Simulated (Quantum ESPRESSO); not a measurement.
# PbS (Galena): converging a phonon run, part 2 of 7

Wanted: convergence of the phonon frequencies of PbS (Galena).

Quantum ESPRESSO 7.5; DFT LDA, scalar-relativistic, plane waves, PseudoDojo norm-conserving pseudopotentials.

So far. Step 5 (Linear response at Γ): The acoustic modes at Γ come out as far as 1.3 cm⁻¹ from zero, where they should vanish, a small numerical error. The relaxed cell has a = 5.846 Å (conventional setting).

The database entry behind the starting cell differs from later determinations by our own check (about 0.1 % short), so it need not match the best structure at ambient conditions.

## 6. Modes with the sum rule

A rigid shift of the crystal must cost nothing, but grids and finite bases break this; the acoustic sum rule is imposed before the matrix is diagonalised again.

The input, dynmat.in:

```
&input
   fildyn = 'g.dyn'
   asr = 'simple'
   fileig = 'dynmat.eig'
/
```

Run with:

```sh
> dynmat.x -in dynmat.in > dynmat.out
```

What it wrote:

```text
[banner, memory and clock lines left out]
Program DYNMAT v.7.5

     Reading Dynamical Matrix from file g.dyn
     ...Force constants read
     ...epsilon and Z* not read (not found on file)
     A direction for q was not specified:TO-LO splitting will be absent

     Polarizability (A^3 units)
     multiply by 1.000000 for Clausius-Mossotti correction
         0.000000    0.000000    0.000000
         0.000000    0.000000    0.000000
         0.000000    0.000000    0.000000

     IR activities are in (D/A)^2/amu units

# mode   [cm-1]    [THz]      IR
    1     -0.00   -0.0000    0.0000
    2      0.00    0.0000    0.0000
    3      0.00    0.0000    0.0000
    4     69.37    2.0796    0.0000
    5     69.37    2.0796    0.0000
    6     69.37    2.0796    0.0000
```

It took 0.46 s on 1 thread of Arm Neoverse V2, shared host.

Numbers from this step:

```yaml
highest_optical_zone_centre_mode_no_lo_to_term: 69.37 cm⁻¹
lowest_optical_zone_centre_mode: 69.37 cm⁻¹
```

Unit eigenvectors of the mass-weighted matrix after the sum rule; no LO-TO term. The modes at Γ (shares of kinetic energy by element, %):

| mode | frequency (cm⁻¹) | symmetry | Pb % | S % |
| --- | --- | --- | --- | --- |
| 1 | 0.0 | acoustic | 87 | 13 |
| 2 | 0.0 | acoustic | 87 | 13 |
| 3 | 0.0 | acoustic | 87 | 13 |
| 4 | 69.4 | T1u | 13 | 87 |
| 5 | 69.4 | T1u | 13 | 87 |
| 6 | 69.4 | T1u | 13 | 87 |

Displacements in mode 5 (69.4 cm⁻¹), the largest set to 1:
```
Pb1  0.00  0.00 -0.15
S2   0.00  0.00  1.00
```

The rule moves no optical mode by more than 0.1 cm⁻¹.

## 7. Self-consistent run for the response, cutoff 20 Ry

Energy, stress and frequencies converge at unlike rates, so the cutoff is scanned on the frequencies themselves.

The input, scf.in:

```
&control
   calculation = 'scf'
   prefix = 'x'
   outdir = './tmp'
   pseudo_dir = './pseudo'
   tprnfor = .true.
   tstress = .true.
/
&system
   ibrav = 2
   celldm(1) = 11.04818726
   nat = 2
   ntyp = 2
   ecutwfc = 20.0
   occupations = 'smearing'
   smearing = 'gaussian'
   degauss = 0.002
/
&electrons
   conv_thr = 1.0d-12
   mixing_beta = 0.7
   electron_maxstep = 100
/
ATOMIC_SPECIES
 Pb    207.2000  Pb.upf
 S      32.0600  S.upf
ATOMIC_POSITIONS crystal
 Pb     0.000000000   0.000000000   0.000000000
 S      0.500000000   0.500000000   0.500000000
K_POINTS automatic
 12 12 12 0 0 0
```

Run with:

```sh
> OMP_NUM_THREADS=1 mpirun -n 8 pw.x -nk 8 -in scf.in > scf.out
```

What it wrote:

```text
[banners, grids, parts of the stress and lines that vanish by symmetry left out]
[banner, memory and clock lines left out]
Program PWSCF v.7.5

[...]
kinetic-energy cutoff     =      20.0000  Ry
     charge density cutoff     =      80.0000  Ry
     scf convergence threshold =      1.0E-12
[...]
Exchange-correlation= SLA  PW   NOGX NOGC
                           (   1   4   0   0   0   0   0)
[...]
48 Sym. Ops., with inversion, found
[...]
number of k points=    72  Gaussian smearing, width (Ry)=  0.0020
[...]
End of self-consistent calculation
[...]
the Fermi energy is     9.2694 ev
!    total energy              =    -158.92754947 Ry
[...]
convergence has been achieved in  10 iterations
[...]
atom    1 type  1   force =     0.00000000    0.00000000    0.00000000
     atom    2 type  2   force =     0.00000000    0.00000000   -0.00000000
     Total force =     0.000000     Total SCF correction =     0.000000
[...]
total   stress  (Ry/bohr**3)                   (kbar)     P=    -4066.27
[...]
XML data file, charge density, pseudopotentials, collected wavefunctions
```

Elapsed: 1.7 s, on 8 MPI ranks; 13 s of CPU time.

## 8. Zone-centre response, cutoff 20 Ry

It starts from a fresh copy of the ground state of step 7.

The input, ph.in:

```
phonons
&inputph
   prefix = 'x'
   outdir = './tmp'
   fildyn = 's.dyn'
   tr2_ph = 1.0d-18
   alpha_mix(1) = 0.4
   nmix_ph = 8
/
0.000000000000 0.000000000000 0.000000000000
```

Run with:

```sh
> OMP_NUM_THREADS=1 mpirun -n 8 ph.x -nk 8 -in ph.in > ph.out
```

What it wrote:

```text
[banners, grids, parts of the stress and lines that vanish by symmetry left out]
[banner, memory and clock lines left out]
Program PHONON v.7.5

[...]
Exchange-correlation= PW
                           (   1   4   0   0   0   0   0)
[...]
kinetic-energy cut-off    =      20.0000  Ry
     charge density cut-off    =      80.0000  Ry
     convergence threshold     =      1.0E-18
[...]
Exchange-correlation= PW
                           (   1   4   0   0   0   0   0)
[...]
q = (   0.0000000   0.0000000   0.0000000 )
     49 Sym.Ops. (with q -> -q+G )
     G cutoff =  247.3502  (   4015 G-vectors)     FFT grid: ( 24, 24, 24)
     number of k points=    72  Gaussian smearing, width (Ry)=  0.0020
[...]
Mode symmetry, O_h (m-3m)  point group:
[...]
Representation #   1 modes #   1   2   3
[...]
End of self-consistent calculation
     Convergence has been achieved
     Representation #   2 modes #   4   5   6
[...]
End of self-consistent calculation
     Convergence has been achieved
[...]
q = (    0.000000000   0.000000000   0.000000000 )
[...]
freq (    1) =       0.031025 [THz] =       1.034876 [cm-1]
     freq (    2) =       0.031025 [THz] =       1.034876 [cm-1]
     freq (    3) =       0.031025 [THz] =       1.034876 [cm-1]
     freq (    4) =       3.037979 [THz] =     101.336076 [cm-1]
     freq (    5) =       3.037979 [THz] =     101.336076 [cm-1]
     freq (    6) =       3.037979 [THz] =     101.336076 [cm-1]
[...]
Mode symmetry, O_h (m-3m)  point group:
     freq (   1-   3) =          1.0  [cm-1]   --> T_1u G_15  G_4- I
     freq (   4-   6) =        101.3  [cm-1]   --> T_1u G_15  G_4- I
```

Run time: 17 s. Hardware: 8 MPI ranks; 2.3 min of CPU time.

## 9. Self-consistent run for the response, cutoff 28 Ry

scf.in, as its differences from that of step 7:

```diff
@@ -13,3 +13,3 @@
    ntyp = 2
-   ecutwfc = 20.0
+   ecutwfc = 28.0
    occupations = 'smearing'
```

Run with:

```sh
> OMP_NUM_THREADS=1 mpirun -n 8 pw.x -nk 8 -in scf.in > scf.out
```

What it wrote:

```text
[banners, grids, parts of the stress and lines that vanish by symmetry left out]
[banner, memory and clock lines left out]
Program PWSCF v.7.5

[...]
kinetic-energy cutoff     =      28.0000  Ry
     charge density cutoff     =     112.0000  Ry
     scf convergence threshold =      1.0E-12
[...]
Exchange-correlation= SLA  PW   NOGX NOGC
                           (   1   4   0   0   0   0   0)
[...]
48 Sym. Ops., with inversion, found
[...]
number of k points=    72  Gaussian smearing, width (Ry)=  0.0020
[...]
End of self-consistent calculation
[...]
the Fermi energy is     9.1851 ev
!    total energy              =    -162.00456964 Ry
[...]
convergence has been achieved in   9 iterations
[...]
atom    1 type  1   force =     0.00000000    0.00000000    0.00000000
     atom    2 type  2   force =     0.00000000    0.00000000    0.00000000
     Total force =     0.000000     Total SCF correction =     0.000000
[...]
total   stress  (Ry/bohr**3)                   (kbar)     P=    -1379.66
[...]
XML data file, charge density, pseudopotentials, collected wavefunctions
```

The job ended after 2.6 s (8 MPI ranks; 20 s of CPU time).

## 10. Zone-centre response, cutoff 28 Ry

It starts from a fresh copy of the ground state of step 9.

ph.in is that of step 8.

Run with:

```sh
> OMP_NUM_THREADS=1 mpirun -n 8 ph.x -nk 8 -in ph.in > ph.out
```

What it wrote:

```text
[banners, grids, parts of the stress and lines that vanish by symmetry left out]
[banner, memory and clock lines left out]
Program PHONON v.7.5

[...]
Exchange-correlation= PW
                           (   1   4   0   0   0   0   0)
[...]
kinetic-energy cut-off    =      28.0000  Ry
     charge density cut-off    =     112.0000  Ry
     convergence threshold     =      1.0E-18
[...]
Exchange-correlation= PW
                           (   1   4   0   0   0   0   0)
[...]
q = (   0.0000000   0.0000000   0.0000000 )
     49 Sym.Ops. (with q -> -q+G )
     G cutoff =  346.2903  (   6735 G-vectors)     FFT grid: ( 27, 27, 27)
     number of k points=    72  Gaussian smearing, width (Ry)=  0.0020
[...]
Mode symmetry, O_h (m-3m)  point group:
[...]
Representation #   1 modes #   1   2   3
[...]
End of self-consistent calculation
     Convergence has been achieved
     Representation #   2 modes #   4   5   6
[...]
End of self-consistent calculation
     Convergence has been achieved
[...]
q = (    0.000000000   0.000000000   0.000000000 )
[...]
freq (    1) =       0.040580 [THz] =       1.353591 [cm-1]
     freq (    2) =       0.040580 [THz] =       1.353591 [cm-1]
     freq (    3) =       0.040580 [THz] =       1.353591 [cm-1]
     freq (    4) =       1.752186 [THz] =      58.446639 [cm-1]
     freq (    5) =       1.752186 [THz] =      58.446639 [cm-1]
     freq (    6) =       1.752186 [THz] =      58.446639 [cm-1]
[...]
Mode symmetry, O_h (m-3m)  point group:
     freq (   1-   3) =          1.4  [cm-1]   --> T_1u G_15  G_4- I
     freq (   4-   6) =         58.4  [cm-1]   --> T_1u G_15  G_4- I
```

Elapsed: 31 s, on 8 MPI ranks.

## 11. Self-consistent run for the response, cutoff 36 Ry

scf.in, as its differences from that of step 9:

```diff
@@ -13,3 +13,3 @@
    ntyp = 2
-   ecutwfc = 28.0
+   ecutwfc = 36.0
    occupations = 'smearing'
```

Run with:

```sh
> OMP_NUM_THREADS=1 mpirun -n 8 pw.x -nk 8 -in scf.in > scf.out
```

What it wrote:

```text
[banners, grids, parts of the stress and lines that vanish by symmetry left out]
[banner, memory and clock lines left out]
Program PWSCF v.7.5

[...]
kinetic-energy cutoff     =      36.0000  Ry
     charge density cutoff     =     144.0000  Ry
     scf convergence threshold =      1.0E-12
[...]
Exchange-correlation= SLA  PW   NOGX NOGC
                           (   1   4   0   0   0   0   0)
[...]
48 Sym. Ops., with inversion, found
[...]
number of k points=    72  Gaussian smearing, width (Ry)=  0.0020
[...]
End of self-consistent calculation
[...]
the Fermi energy is     9.1758 ev
!    total energy              =    -162.63654327 Ry
[...]
convergence has been achieved in  10 iterations
[...]
atom    1 type  1   force =     0.00000000    0.00000000    0.00000000
     atom    2 type  2   force =     0.00000000    0.00000000    0.00000000
     Total force =     0.000000     Total SCF correction =     0.000000
[...]
total   stress  (Ry/bohr**3)                   (kbar)     P=     -264.98
[...]
XML data file, charge density, pseudopotentials, collected wavefunctions
```

Wall time 3.2 s (8 MPI ranks).

## 12. Linear response at Γ, cutoff 36 Ry

It starts from a fresh copy of the ground state of step 11.

ph.in is that of step 10.

Run with:

```sh
> OMP_NUM_THREADS=1 mpirun -n 8 ph.x -nk 8 -in ph.in > ph.out
```

What it wrote:

```text
[banners, grids, parts of the stress and lines that vanish by symmetry left out]
[banner, memory and clock lines left out]
Program PHONON v.7.5

[...]
Exchange-correlation= PW
                           (   1   4   0   0   0   0   0)
[...]
kinetic-energy cut-off    =      36.0000  Ry
     charge density cut-off    =     144.0000  Ry
     convergence threshold     =      1.0E-18
[...]
Exchange-correlation= PW
                           (   1   4   0   0   0   0   0)
[...]
q = (   0.0000000   0.0000000   0.0000000 )
     49 Sym.Ops. (with q -> -q+G )
     G cutoff =  445.2304  (   9841 G-vectors)     FFT grid: ( 30, 30, 30)
     number of k points=    72  Gaussian smearing, width (Ry)=  0.0020
[...]
Mode symmetry, O_h (m-3m)  point group:
[...]
Representation #   1 modes #   1   2   3
[...]
End of self-consistent calculation
     Convergence has been achieved
     Representation #   2 modes #   4   5   6
[...]
End of self-consistent calculation
     Convergence has been achieved
[...]
q = (    0.000000000   0.000000000   0.000000000 )
[...]
freq (    1) =      -0.020619 [THz] =      -0.687779 [cm-1]
     freq (    2) =      -0.020619 [THz] =      -0.687779 [cm-1]
     freq (    3) =      -0.020619 [THz] =      -0.687779 [cm-1]
     freq (    4) =       2.136791 [THz] =      71.275667 [cm-1]
     freq (    5) =       2.136791 [THz] =      71.275667 [cm-1]
     freq (    6) =       2.136791 [THz] =      71.275667 [cm-1]
[...]
Mode symmetry, O_h (m-3m)  point group:
     freq (   1-   3) =         -0.7  [cm-1]   --> T_1u G_15  G_4- I
     freq (   4-   6) =         71.3  [cm-1]   --> T_1u G_15  G_4- I
```

Run time: 37 s. Hardware: 8 MPI ranks; 4.9 min of CPU time.

## 13. Self-consistent run for the response, cutoff 45 Ry

scf.in, as its differences from that of step 11:

```diff
@@ -13,3 +13,3 @@
    ntyp = 2
-   ecutwfc = 36.0
+   ecutwfc = 45.0
    occupations = 'smearing'
```

Run with:

```sh
> OMP_NUM_THREADS=1 mpirun -n 8 pw.x -nk 8 -in scf.in > scf.out
```

What it wrote:

```text
[banners, grids, parts of the stress and lines that vanish by symmetry left out]
[banner, memory and clock lines left out]
Program PWSCF v.7.5

[...]
kinetic-energy cutoff     =      45.0000  Ry
     charge density cutoff     =     180.0000  Ry
     scf convergence threshold =      1.0E-12
[...]
Exchange-correlation= SLA  PW   NOGX NOGC
                           (   1   4   0   0   0   0   0)
[...]
48 Sym. Ops., with inversion, found
[...]
number of k points=    72  Gaussian smearing, width (Ry)=  0.0020
[...]
End of self-consistent calculation
[...]
the Fermi energy is     9.1724 ev
!    total energy              =    -162.71518711 Ry
[...]
convergence has been achieved in  11 iterations
[...]
atom    1 type  1   force =    -0.00000000   -0.00000000   -0.00000000
     atom    2 type  2   force =     0.00000000    0.00000000    0.00000000
     Total force =     0.000000     Total SCF correction =     0.000000
[...]
total   stress  (Ry/bohr**3)                   (kbar)     P=      -16.63
[...]
XML data file, charge density, pseudopotentials, collected wavefunctions
```

Elapsed: 4.8 s, on 8 MPI ranks; 37 s of CPU time.

## 14. Linear response at Γ, cutoff 45 Ry

It starts from a fresh copy of the ground state of step 13.

ph.in is that of step 12.

Run with:

```sh
> OMP_NUM_THREADS=1 mpirun -n 8 ph.x -nk 8 -in ph.in > ph.out
```

What it wrote:

```text
[banners, grids, parts of the stress and lines that vanish by symmetry left out]
[banner, memory and clock lines left out]
Program PHONON v.7.5

[...]
Exchange-correlation= PW
                           (   1   4   0   0   0   0   0)
[...]
kinetic-energy cut-off    =      45.0000  Ry
     charge density cut-off    =     180.0000  Ry
     convergence threshold     =      1.0E-18
[...]
Exchange-correlation= PW
                           (   1   4   0   0   0   0   0)
[...]
q = (   0.0000000   0.0000000   0.0000000 )
     49 Sym.Ops. (with q -> -q+G )
     G cutoff =  556.5380  (  13803 G-vectors)     FFT grid: ( 36, 36, 36)
     number of k points=    72  Gaussian smearing, width (Ry)=  0.0020
[...]
Mode symmetry, O_h (m-3m)  point group:
[...]
Representation #   1 modes #   1   2   3
[...]
End of self-consistent calculation
     Convergence has been achieved
     Representation #   2 modes #   4   5   6
[...]
End of self-consistent calculation
     Convergence has been achieved
[...]
q = (    0.000000000   0.000000000   0.000000000 )
[...]
freq (    1) =      -0.033259 [THz] =      -1.109408 [cm-1]
     freq (    2) =      -0.033259 [THz] =      -1.109408 [cm-1]
     freq (    3) =      -0.033259 [THz] =      -1.109408 [cm-1]
     freq (    4) =       2.068743 [THz] =      69.005849 [cm-1]
     freq (    5) =       2.068743 [THz] =      69.005849 [cm-1]
     freq (    6) =       2.068743 [THz] =      69.005849 [cm-1]
[...]
Mode symmetry, O_h (m-3m)  point group:
     freq (   1-   3) =         -1.1  [cm-1]   --> T_1u G_15  G_4- I
     freq (   4-   6) =         69.0  [cm-1]   --> T_1u G_15  G_4- I
```

Wall time 59 s (8 MPI ranks); 7.8 min of CPU time.

The highest optical mode lies at 69.0 cm⁻¹, -2.3 from the run before.

## 15. Linear response at Γ, cutoff 56 Ry

It starts from a fresh copy of the ground state of step 4.

ph.in is that of step 14.

What it wrote:

```text
[banners, grids, parts of the stress and lines that vanish by symmetry left out]
[banner, memory and clock lines left out]
Program PHONON v.7.5

[...]
Exchange-correlation= PW
                           (   1   4   0   0   0   0   0)
[...]
kinetic-energy cut-off    =      56.0000  Ry
     charge density cut-off    =     224.0000  Ry
     convergence threshold     =      1.0E-18
[...]
Exchange-correlation= PW
                           (   1   4   0   0   0   0   0)
[...]
q = (   0.0000000   0.0000000   0.0000000 )
     49 Sym.Ops. (with q -> -q+G )
     G cutoff =  692.5806  (  19195 G-vectors)     FFT grid: ( 40, 40, 40)
     number of k points=    72  Gaussian smearing, width (Ry)=  0.0020
[...]
Mode symmetry, O_h (m-3m)  point group:
[...]
Representation #   1 modes #   1   2   3
[...]
End of self-consistent calculation
     Convergence has been achieved
     Representation #   2 modes #   4   5   6
[...]
End of self-consistent calculation
     Convergence has been achieved
[...]
q = (    0.000000000   0.000000000   0.000000000 )
[...]
freq (    1) =      -0.038277 [THz] =      -1.276771 [cm-1]
     freq (    2) =      -0.038277 [THz] =      -1.276771 [cm-1]
     freq (    3) =      -0.038277 [THz] =      -1.276771 [cm-1]
     freq (    4) =       2.079441 [THz] =      69.362676 [cm-1]
     freq (    5) =       2.079441 [THz] =      69.362676 [cm-1]
     freq (    6) =       2.079441 [THz] =      69.362676 [cm-1]
[...]
Mode symmetry, O_h (m-3m)  point group:
     freq (   1-   3) =         -1.3  [cm-1]   --> T_1u G_15  G_4- I
     freq (   4-   6) =         69.4  [cm-1]   --> T_1u G_15  G_4- I
```

The job ended after 78 s (8 MPI ranks; 10 min of CPU time).

The highest optical mode lies at 69.4 cm⁻¹, +0.3 from the run before.

## 16. Ground state, cutoff 70 Ry

scf.in, as its differences from that of step 13:

```diff
@@ -13,3 +13,3 @@
    ntyp = 2
-   ecutwfc = 45.0
+   ecutwfc = 70.0
    occupations = 'smearing'
```

Run with:

```sh
> OMP_NUM_THREADS=1 mpirun -n 8 pw.x -nk 8 -in scf.in > scf.out
```

What it wrote:

```text
[banners, grids, parts of the stress and lines that vanish by symmetry left out]
[banner, memory and clock lines left out]
Program PWSCF v.7.5

[...]
kinetic-energy cutoff     =      70.0000  Ry
     charge density cutoff     =     280.0000  Ry
     scf convergence threshold =      1.0E-12
[...]
Exchange-correlation= SLA  PW   NOGX NOGC
                           (   1   4   0   0   0   0   0)
[...]
48 Sym. Ops., with inversion, found
[...]
number of k points=    72  Gaussian smearing, width (Ry)=  0.0020
[...]
End of self-consistent calculation
[...]
the Fermi energy is     9.1721 ev
!    total energy              =    -162.71789067 Ry
[...]
convergence has been achieved in  11 iterations
[...]
atom    1 type  1   force =    -0.00000000   -0.00000000    0.00000000
     atom    2 type  2   force =    -0.00000000    0.00000000   -0.00000000
     Total force =     0.000000     Total SCF correction =     0.000000
[...]
total   stress  (Ry/bohr**3)                   (kbar)     P=       -0.01
[...]
XML data file, charge density, pseudopotentials, collected wavefunctions
```

Elapsed: 9.3 s, on 8 MPI ranks; 74 s of CPU time.

## 17. Zone-centre response, cutoff 70 Ry

It starts from a fresh copy of the ground state of step 16.

ph.in is that of step 15.

Run with:

```sh
> OMP_NUM_THREADS=1 mpirun -n 8 ph.x -nk 8 -in ph.in > ph.out
```

What it wrote:

```text
[banners, grids, parts of the stress and lines that vanish by symmetry left out]
[banner, memory and clock lines left out]
Program PHONON v.7.5

[...]
Exchange-correlation= PW
                           (   1   4   0   0   0   0   0)
[...]
kinetic-energy cut-off    =      70.0000  Ry
     charge density cut-off    =     280.0000  Ry
     convergence threshold     =      1.0E-18
[...]
Exchange-correlation= PW
                           (   1   4   0   0   0   0   0)
[...]
q = (   0.0000000   0.0000000   0.0000000 )
     49 Sym.Ops. (with q -> -q+G )
     G cutoff =  865.7258  (  26565 G-vectors)     FFT grid: ( 45, 45, 45)
     number of k points=    72  Gaussian smearing, width (Ry)=  0.0020
[...]
Mode symmetry, O_h (m-3m)  point group:
[...]
Representation #   1 modes #   1   2   3
[...]
End of self-consistent calculation
     Convergence has been achieved
     Representation #   2 modes #   4   5   6
[...]
End of self-consistent calculation
     Convergence has been achieved
[...]
q = (    0.000000000   0.000000000   0.000000000 )
[...]
freq (    1) =      -0.036217 [THz] =      -1.208058 [cm-1]
     freq (    2) =      -0.036217 [THz] =      -1.208058 [cm-1]
     freq (    3) =      -0.036217 [THz] =      -1.208058 [cm-1]
     freq (    4) =       2.080376 [THz] =      69.393875 [cm-1]
     freq (    5) =       2.080376 [THz] =      69.393875 [cm-1]
     freq (    6) =       2.080376 [THz] =      69.393875 [cm-1]
[...]
Mode symmetry, O_h (m-3m)  point group:
     freq (   1-   3) =         -1.2  [cm-1]   --> T_1u G_15  G_4- I
     freq (   4-   6) =         69.4  [cm-1]   --> T_1u G_15  G_4- I
```

Run time: 2.2 min. Hardware: 8 MPI ranks.

The highest optical mode lies at 69.4 cm⁻¹, +0.0 from the run before.

(Continued in part 3 of 7.)

[Host names and launcher messages were left out of these logs when they were recorded.]

[Logs are printed without paths, hosts, clocks, repeated set-up lines and the standing remarks that a program may print on its own settings, such as how far it seeks lower states.]

[Hosts, paths, dates, database ids (printed as entryN), source tags and the programs' standing remarks are cut or masked in the printed files.]
